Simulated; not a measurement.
# Charge state +1 of V_Br in CsBr (Pm-3m), part 2 of 2

How does the lattice of CsBr (Pm-3m) respond to V_Br at charge +1, and which states lie at the filling edge? The model is a cell of 54 host atoms with 1 Br taken out.

Plane-wave PAW DFT, PBEsol and r2SCAN; relaxation and single points of a defect supercell at fixed charge in a uniform background.

So far: Starting point; Geometry, PBEsol.

## Step 3: Levels and charges at this geometry

Level of this step: plane-wave PAW DFT, PBEsol; single point of a charged defect supercell on the structure relaxed with PBEsol; PAW set soft_1.

The relaxed structure is kept and the sampling changed to a 2×2×2 shifted mesh. This run also reports how far each state near the gap is spread.

The sampling is now a 2×2×2 shifted mesh.

Contents of qp1.point/input.yaml:

```yaml
crystal:
  checkpoint: "../qp1.relax.run"
  host: checkpoint
total_charge: 1
basis:
  ecutwfc: 420
  xc_grid: 2
hamiltonian:
  xc: pbesol
  pseudopotentials: { kind: paw, paw: { folder: soft_1 }, xc_functional: pbe }
kpoints:
  mp_grid: { grid: [2, 2, 2], shift: [0.5, 0.5, 0.5] }
scf:
  occupations: { method: fermi_dirac, width: 0.01 }
  max_iter: 60
output:
  forces: true
  eigenvalues: true
  charged_corrections:
    epsilon: 2.98
    static_epsilon: 12.13
    defect_position: [0.5, 0.5, 0.5]
  eigenstates: { localisation: true }
  populations: true
  band_densities: [{ bands: [v1, v1] }, { bands: [c1, c1] }]
  write_density: true
  write_potential: true
  volumetric_format: npy
  elf: true
checkpoint:
  read: "../qp1.relax.run"
  write: "../qp1.point.run"
  compress: false
  write_wavefunctions: false
  write_every: 100000
```

The run is started by

```
$ dft run input.yaml --threads 4 --pin off --max-ram 15073MiB --backend cpu --events-out ev --progress --plain --runs-dir out
```

Numbers of over 12 decimals in the logs are rounded to 6 here.

What it wrote:

```text
[...]
crystal.checkpoint: the structure is that of <dir>, a `relax` run, at its step 4: its result, under pbesol at a charge of 1 e; 53 atoms read, 0 with a starting moment; crystal.structure_sha256 for this input is
[...]
Crystal: 53 atoms, lattice volume = 2061.928 Å³
Basis set: ecut = 420 eV, 40339 PW (Γ), exchange–correlation on 180×180×180 points (8 copies of the dense FFT grid, shifted against one another)
Bands: 265, of which v1, the nominal top of the filled ones, is band 212 counted from 1 (211 counted from 0)
Symmetry: 1 space group operations
[...]
k-points: 4 of 8 (time reversal used)
[...]
SCF iter   3: F=-222068.030378 eV  HF=-222068.030378 eV  |F-HF|=1.46e-9  |Δ(HF+E_count)|=   6.29e-8  Δρ=3.87e-7  dr2=3.18e-9  ethr=2.36e-11  ⟨swp⟩=13.2  Hψ=7770  notcnv=0
SCF 1 converged in 3 iterations: F = -222068.030378 eV  dr2 = 3.18e-9
[...]
WARN: The input density's exchange-correlation potential varies sharply where the density is thin. Do not read a vacuum level from v_tot or v_xc, or from such a field of the output density. [...]
SCF converged after 3 iterations
Free energy (F): -222068.030378 eV
[...]
Internal energy: -222068.030378 eV  (E = F + TS)
E sigma→0 (E₀):  -222068.030378 eV
Fermi energy:    5.387182 eV
[...]
--- Forces (eV/Å), atoms counted from 1 ---
  atom   1  Cs     0.00509765     0.00016108    -0.00099855
  atom   2  Br    -0.00251639     0.00309997    -0.00163722
  [... 24 atoms left out ...]
  atom  27  Cs     0.00470502     0.00190975     0.00076417
  atom  28  Cs     0.00317155     0.00484032     0.00127991
  atom  29  Br     0.00067682    -0.00317941    -0.00713834
  [... 2 atoms left out ...]
  atom  32  Cs     0.00405040    -0.00505650     0.00866674
  [... 1 atom left out ...]
  atom  34  Cs     0.00430710    -0.00637554    -0.00417195
  [... 9 atoms left out ...]
  atom  44  Cs    -0.00788084     0.00363680     0.00360898
  atom  45  Br    -0.00607875    -0.00108170    -0.00195427
  atom  46  Cs    -0.00190380     0.00312793    -0.00247857
  [... 3 atoms left out ...]
  atom  50  Cs    -0.00492410    -0.00495986     0.00475559
  [... 1 atom left out ...]
  atom  52  Cs    -0.00377955    -0.00369523    -0.00373725
  [... 1 atom left out ...]
  max |Σ_I F_I| component: 1.83e-6 eV/Å
--- Charged-cell corrections in eV (Makov–Payne, q = +1.000 e, ε = 2.980 of the electrons, 12.130 with the ions) ---
[...]
E_corr1          = +0.538583  (monopole, q²α_M/2εL)
  F Makov-Payne    = n/a  (the rows are of the electrons' constant alone; dft place-levels tells what screens the charge)
[...]
--- Band table (eV) ---
[...]
[... further k-points left out ...]
--- Löwdin populations: 53 sites ---
  site symbol       q [e]
     0     Cs      8.2423
     1     Br      7.6620
  [... 24 atoms left out ...]
    26     Cs      8.2324
    27     Cs      8.2324
    28     Br      7.6651
  [... 2 atoms left out ...]
    31     Cs      8.2324
  [... 1 atom left out ...]
    33     Cs      8.2325
  [... 9 atoms left out ...]
    43     Cs      8.2324
    44     Br      7.6651
    45     Cs      8.2325
  [... 3 atoms left out ...]
    49     Cs      8.2324
  [... 1 atom left out ...]
    51     Cs      8.2325
  [... 1 atom left out ...]
  spilling = 0.005415 (of n_electrons = 424.000000)
--- Band densities, each state counted as filled ---
  window                                       electrons  max residual (eV)  cut levels
  bands: [v1, v1]                               2.000000             1.9e-9           4
  bands: [c1, c1]                               2.000000             2.4e-4           0
```

It took 2.7 min on 4 threads of Arm Neoverse V2, shared host; peak memory 8.6 GiB; 11 min of CPU time.

In the SCF lines HF is the Harris–Foulkes energy and dr2 the Hartree energy of the density residual, in eV; the loop may stop once dr2 is under the threshold and the program's other checks hold. Hψ counts applications of the Hamiltonian.

Under PBEsol at a 2×2×2 shifted mesh the largest force component on this structure is 0.01 eV/Å.

From eigenstates.tsv, first k-point; energies on the run's zero. The participation number counts the atoms that a state is spread over, of 53; bands count from 0.

| spin | band | energy (eV) | occupation | participation | largest share on | share |
| --- | --- | --- | --- | --- | --- | --- |
| both | 206 | 3.060 | 2.00 | 19.4 | Br12 | 0.09 |
| both | 207 | 3.062 | 2.00 | 24.1 | Br2 | 0.07 |
| both | 208 | 3.074 | 2.00 | 20.6 | Br6 | 0.07 |
| both | 209 | 3.075 | 2.00 | 20.2 | Br6 | 0.07 |
| both | 210 | 3.125 | 2.00 | 28.2 | Br24 | 0.05 |
| both | 211 | 3.126 | 2.00 | 28.1 | Br39 | 0.05 |
| both | 212 | 7.642 | 0.00 | 19.3 | Cs44 | 0.07 |
| both | 213 | 8.292 | 0.00 | 46.6 | Cs9 | 0.03 |
| both | 214 | 8.292 | 0.00 | 46.6 | Cs48 | 0.03 |
| both | 215 | 8.348 | 0.00 | 48.2 | Cs27 | 0.04 |
| both | 216 | 8.596 | 0.00 | 37.4 | Cs34 | 0.05 |

Under PBEsol at the first k-point of a 2×2×2 shifted mesh, the highest filled state is spread over 28 of 53 atoms, and the lowest empty one, 4.52 eV above it, is spread over 19 of 53 atoms.

Löwdin populations of the atoms near the centre, and their excess over far atoms of the same element, which can also hold differences between inequivalent host sites (the log counts sites from 0):

| atom | distance from the centre (Å) | electrons | excess |
| --- | --- | --- | --- |
| Cs46 | 3.85 | 8.232 | -0.009 |
| Cs27 | 3.85 | 8.232 | -0.009 |
| Cs28 | 3.85 | 8.232 | -0.009 |
| Cs52 | 3.85 | 8.232 | -0.009 |
| Cs44 | 3.85 | 8.232 | -0.009 |
| Cs34 | 3.85 | 8.233 | -0.009 |
| Cs50 | 3.85 | 8.232 | -0.009 |
| Cs32 | 3.85 | 8.232 | -0.009 |

Smooth density of the highest filled band in the ac plane at fractional y = 0.500, through the centre, with atoms of Br within 0.45 Å of it.

Ten even steps from '0' (-0.23 × 1e-2 Å⁻³) to '9' (1.18 × 1e-2 Å⁻³), each cell a mean:
```
111111111111111111111111111111111111
112234432211111111111111111233432211
112479885321112232122211112468986321
123694178421112563056321123694188421
123597598421113573067421123697587421
112357764221112332133221112357764221
111222222111111111111111111222222111
111111111111111111111111111111111111
111111111111111111111111111111111111
111123332211111111111111111233322111
111235774211111111111111111357742111
111122122111111111111111111221121111
111124543211111111111111111245432111
111225663211111111111111111246632111
111122222111111111111111111222221111
111111111111111111111111111111111111
111111111111111111111111111111111111
111233432211111221122211111233432211
112468986321112453144321112479885321
123694288421113583067421123695178421
123597587421112453145321112587598421
112357764221111221122211112356764221
111222222111111111111111111222222211
111111111111111111111111111111111111
```
Columns run along a (12.7 Å), rows up along c (12.7 Å). Atoms in or near the plane, at fractional coordinates: Br at (0.17, 0.17), Br at (0.18, 0.50), Br at (0.17, 0.83), Br at (0.50, 0.18), Br at (0.50, 0.82), Br at (0.83, 0.17), Br at (0.82, 0.50), Br at (0.83, 0.83).

Smooth density of the lowest empty band in the ac plane at fractional y = 0.500, through the centre, with atoms of Br within 0.45 Å of it.

Values in units of 1e-2 Å⁻³, 13 rows by 16 columns, each cell a mean:
```
0.0 0.0 0.0 0.0 0.0 0.1 0.2 0.3 0.3 0.2 0.1 0.0 0.0 0.0 0.0 0.0
0.0 0.0 0.0 0.0 0.0 0.0 0.1 0.2 0.3 0.1 0.0 0.0 0.0 0.0 0.0 0.0
0.0 0.0 0.0 0.1 0.0 0.0 0.0 0.4 0.5 0.1 0.0 0.0 0.0 0.0 0.0 0.0
0.0 0.0 0.0 0.0 0.0 0.1 0.2 0.2 0.3 0.2 0.1 0.0 0.0 0.0 0.0 0.0
0.1 0.1 0.0 0.0 0.1 0.5 1.1 1.4 1.4 1.2 0.7 0.2 0.0 0.0 0.0 0.1
0.2 0.2 0.1 0.2 0.2 1.0 1.9 2.2 2.3 2.0 1.3 0.3 0.2 0.1 0.2 0.2
0.3 0.3 0.2 0.6 0.2 1.1 2.1 2.4 2.4 2.2 1.4 0.3 0.6 0.2 0.3 0.3
0.2 0.1 0.0 0.1 0.2 0.9 1.8 2.1 2.2 1.9 1.2 0.3 0.1 0.1 0.1 0.2
0.1 0.0 0.0 0.0 0.1 0.4 0.9 1.2 1.2 1.0 0.5 0.1 0.0 0.0 0.0 0.1
0.0 0.0 0.0 0.0 0.0 0.1 0.1 0.2 0.3 0.1 0.1 0.0 0.0 0.0 0.0 0.0
0.0 0.0 0.0 0.1 0.0 0.0 0.0 0.3 0.4 0.1 0.0 0.0 0.0 0.0 0.0 0.0
0.0 0.0 0.0 0.0 0.0 0.0 0.1 0.2 0.3 0.1 0.0 0.0 0.0 0.0 0.0 0.0
0.0 0.0 0.0 0.0 0.0 0.1 0.2 0.3 0.3 0.2 0.1 0.0 0.0 0.0 0.0 0.0
```
Columns run along a (12.7 Å), rows up along c (12.7 Å). Atoms in or near the plane, at fractional coordinates: Br at (0.17, 0.17), Br at (0.18, 0.50), Br at (0.17, 0.83), Br at (0.50, 0.18), Br at (0.50, 0.82), Br at (0.83, 0.17), Br at (0.82, 0.50), Br at (0.83, 0.83).

ELF in the ac plane at fractional y = 0.500, through the centre, with atoms of Br within 0.45 Å of it. It is the smooth field of the valence electrons, not physical close to the nuclei.

Ten even steps from '0' (0.00) to '9' (0.87), each cell a mean:
```
000012221000000011110000000012221000
002578887410001467775200002578887410
026999999840015899999730026999999840
038992059961038994279961038982059961
037995379951038993169961037995379951
015899999730016999999840015899999730
001356764200002588887410001356764200
000001100000000135542000000001100000
000012221000000001100000000122210000
001478887520000000000000014788886200
014899899974100000000000258998999730
026995128986300000000001479961289850
026997359985200000000001479974499840
003799999852000000000000147999998520
000256775310000000000000002467763100
000000000000000012210000000000000000
000022221000000256764100000012221000
002578887410003789998620002578886410
026999899840027997689851026999899840
038992159961038982059961038982159961
037995379961027997689851037995379961
014899999730003789998620014899999730
001356764200000245553100001356764200
000001100000000000000000000000100000
```
Columns run along a (12.7 Å), rows up along c (12.7 Å). Atoms in or near the plane, at fractional coordinates: Br at (0.17, 0.17), Br at (0.18, 0.50), Br at (0.17, 0.83), Br at (0.50, 0.18), Br at (0.50, 0.82), Br at (0.83, 0.17), Br at (0.82, 0.50), Br at (0.83, 0.83).

## Step 4: Single point on the relaxed structure, r2SCAN

r2SCAN on the same structure is run to see how far the result rests on the functional, though not on the errors that semilocal functionals share; the sampling changes too, to one point at (¼, ¼, ¼), so differences hold both changes. This run also reports how far each state near the gap is spread.

The sampling is now one point at (¼, ¼, ¼).

Contents of qp1.r2scan/input.yaml:

```yaml
crystal:
  checkpoint: "../qp1.relax.run"
  host: checkpoint
total_charge: 1
basis:
  ecutwfc: 500
  xc_grid: 2
hamiltonian:
  xc: r2scan
  pseudopotentials: { kind: paw, paw: { folder: soft_1 } }
kpoints:
  mp_grid: { grid: [1, 1, 1], shift: [0.25, 0.25, 0.25] }
scf:
  occupations: { method: fermi_dirac, width: 0.01 }
  max_iter: 60
output:
  forces: true
  eigenvalues: true
  charged_corrections:
    epsilon: 2.98
    static_epsilon: 12.13
    defect_position: [0.5, 0.5, 0.5]
  eigenstates: { localisation: true }
  populations: true
  band_densities: [{ bands: [v1, v1] }, { bands: [c1, c1] }]
  write_density: true
  write_potential: true
  volumetric_format: npy
checkpoint:
  write: "../qp1.r2scan.run"
  compress: false
  write_wavefunctions: false
  write_every: 100000
```

What it wrote:

```text
[...]
Crystal: 53 atoms, lattice volume = 2061.928 Å³
Basis set: ecut = 500 eV, 52299 PW (Γ), exchange–correlation on 192×192×192 points (8 copies of the dense FFT grid, shifted against one another)
Bands: 265, of which v1, the nominal top of the filled ones, is band 212 counted from 1 (211 counted from 0)
Symmetry: 1 space group operations
[...]
k-points: 1
[...]
SCF iter   1: F=—  HF=-226258.339051 eV  |F-HF|=—  |Δ(HF+E_count)|=         —  Δρ=2.48e-2  dr2=2.24e1  dr2_τ=1.67e-1  ethr=3.10e-3  ⟨swp⟩=12.0  Hψ=1553  notcnv=0  defer=1
[...]
SCF iter   8: F=-226249.989026 eV  HF=-226249.989026 eV  |F-HF|=3.04e-7  |Δ(HF+E_count)|=   1.15e-5  Δρ=1.73e-6  dr2=9.86e-8  dr2_τ=6.20e-9  ethr=2.36e-11  ⟨swp⟩=20.0  Hψ=2872  notcnv=0
SCF 1 converged in 8 iterations: F = -226249.989026 eV  dr2 = 9.86e-8
[...]
SCF converged after 8 iterations
[...]
[... 1 atom left out ...]
  max |Σ_I F_I| component: 6.11e-3 eV/Å
[...]
E_corr1          = +0.538583  (monopole, q²α_M/2εL)
[...]
--- Band table (eV) ---
[...]
--- Löwdin populations: 53 sites ---
  site symbol       q [e]
     0     Cs      8.2269
     1     Br      7.6936
  [... 24 atoms left out ...]
    26     Cs      8.2173
    27     Cs      8.2176
    28     Br      7.6953
  [... 2 atoms left out ...]
    31     Cs      8.2176
  [... 1 atom left out ...]
    33     Cs      8.2177
  [... 9 atoms left out ...]
    43     Cs      8.2176
    44     Br      7.6953
    45     Cs      8.2176
  [... 3 atoms left out ...]
    49     Cs      8.2175
  [... 1 atom left out ...]
    51     Cs      8.2174
  [... 1 atom left out ...]
  spilling = 0.004496 (of n_electrons = 424.000000)
--- Band densities, each state counted as filled ---
  window                                       electrons  max residual (eV)  cut levels
  bands: [v1, v1]                               2.000000             2.1e-9           1
  bands: [c1, c1]                               2.000000             1.4e-4           0
[key lines of the parts left out:]
Free energy (F): -226249.989026 eV
Fermi energy:    5.359830 eV
```

Elapsed: 84 s, on 4 threads; peak memory 4 GiB.

Under r2SCAN at one point at (¼, ¼, ¼) the largest force component on this structure is 0.04 eV/Å.

Under r2SCAN at one point at (¼, ¼, ¼), the highest filled state is spread over 28 of 53 atoms, and the lowest empty one, 4.93 eV above it, is spread over 15 of 53 atoms.

Smooth density of the highest filled band in the ac plane at fractional y = 0.500, through the centre, with atoms of Br within 0.45 Å of it.

Values in units of 1e-2 Å⁻³, 13 rows by 16 columns, each cell a mean:
```
0.0 0.1 0.2 0.1 0.0 0.0 0.0 0.0 0.0 0.0 0.0 0.0 0.1 0.1 0.0 0.0
0.1 0.7 1.1 0.4 0.1 0.0 0.1 0.3 0.1 0.2 0.0 0.1 0.9 0.6 0.3 0.0
0.0 0.3 0.4 1.3 0.3 0.0 0.2 0.5 0.3 0.4 0.0 0.1 0.4 0.6 0.9 0.1
0.0 0.0 0.2 0.3 0.1 0.0 0.0 0.0 0.0 0.1 0.0 0.0 0.1 0.2 0.2 0.0
0.0 0.0 0.0 0.0 0.0 0.0 0.0 0.0 0.0 0.0 0.0 0.0 0.0 0.0 0.0 0.0
0.0 0.1 0.4 0.4 0.0 0.0 0.0 0.0 0.0 0.0 0.0 0.0 0.3 0.5 0.1 0.0
0.0 0.0 0.2 0.2 0.0 0.0 0.0 0.0 0.0 0.0 0.0 0.0 0.1 0.2 0.1 0.0
0.0 0.0 0.3 0.3 0.0 0.0 0.0 0.0 0.0 0.0 0.0 0.0 0.2 0.4 0.1 0.0
0.0 0.0 0.0 0.0 0.0 0.0 0.0 0.0 0.0 0.0 0.0 0.0 0.0 0.0 0.0 0.0
0.0 0.2 0.5 0.1 0.0 0.0 0.1 0.1 0.1 0.1 0.0 0.1 0.4 0.4 0.1 0.0
0.0 0.6 0.7 0.5 0.2 0.0 0.2 0.5 0.3 0.4 0.0 0.1 1.1 0.5 0.6 0.1
0.0 0.1 0.5 1.0 0.2 0.0 0.1 0.1 0.1 0.1 0.0 0.0 0.2 0.9 0.8 0.1
0.0 0.0 0.1 0.1 0.0 0.0 0.0 0.0 0.0 0.0 0.0 0.0 0.0 0.1 0.1 0.0
```
Columns run along a (12.7 Å), rows up along c (12.7 Å). Atoms in or near the plane, at fractional coordinates: Br at (0.17, 0.17), Br at (0.18, 0.50), Br at (0.17, 0.83), Br at (0.50, 0.18), Br at (0.50, 0.82), Br at (0.83, 0.17), Br at (0.82, 0.50), Br at (0.83, 0.83).

From the caveats of place-levels on the PBEsol run of this state at a 2×2×2 shifted mesh, each cut to its opening words:

- charge +1: its alignment with the host at atomic sites is doubtful: the mean over the far sites moves by -0.1266 eV from their farther parts to their nearer, more than [...]

## Step 5: Results

```
charge                                                                     : +1
total moment                                                               : none, the run has no spin polarisation
energy gained in the first finished relaxation of this state as set up     : 0.36 eV, from the randomly displaced start
largest displacement from the ideal sites (PBEsol)                         : 0.18 Å
atoms nearest to the centre (PBEsol)                                       : Cs 3.85, Cs 3.85, Cs 3.85, Cs 3.85, Cs 3.85, Cs 3.85, Cs 3.85, Cs 3.85 Å
correction by place-levels, image charge and alignment (PBEsol)            : 0.03 eV
highest filled state at the first k-point (PBEsol, 2×2×2 shifted mesh)     : spread over 28 of 53 atoms
lowest empty state at the first k-point (PBEsol, 2×2×2 shifted mesh)       : 4.52 eV above it, spread over 19 of 53 atoms
highest filled state at the first k-point (r2SCAN, one point at (¼, ¼, ¼)) : spread over 28 of 53 atoms
lowest empty state at the first k-point (r2SCAN, one point at (¼, ¼, ¼))   : 4.93 eV above it, spread over 15 of 53 atoms
```

**Reading.** At charge +1 the cell relaxes by 0.36 eV from its start (a figure that depends in part on that start) in its first finished relaxation; after the last one (PBEsol) atoms stand up to 0.18 Å from the ideal sites; at the first k-point (PBEsol, 2×2×2 shifted mesh) the highest filled state is spread over 28 of 53 atoms and the lowest empty one lies 4.52 eV above it. place-levels (PBEsol) holds charge +1 at 0 μB, and puts (+1/0) at 3.83 eV above the valence top, with a gap of 4.45 eV. The energy fell by 0.360 eV from the randomly displaced start; against the sites as typed, Cs32 ends farthest off, by 0.18 Å. Against a neutral run at the same places, place-levels reads the difference in charge as narrow (1.57 Å where it is widest against the cell, wide from 2.20 Å); the carrier so read can be that of either run. What this leaves open (PBEsol results): PBEsol makes the gap too small and tends to spread out bound carriers; spin–orbit coupling, which can matter with heavy atoms, is left out.

[Logs are printed without paths, hosts, clocks, repeated set-up lines and the standing remarks that a program may print on its own settings, such as how far it seeks lower states.]

[Hosts, paths, dates, database ids (printed as entryN), source tags and the programs' standing remarks are cut or masked in the printed files.]

[A defect's name tells the site on which it was built; relaxed atoms can leave that site.]

[For some hosts the program warned that the k-mesh of the response run may be too coarse for force constants and the static dielectric constant; such warnings are not shown here.]
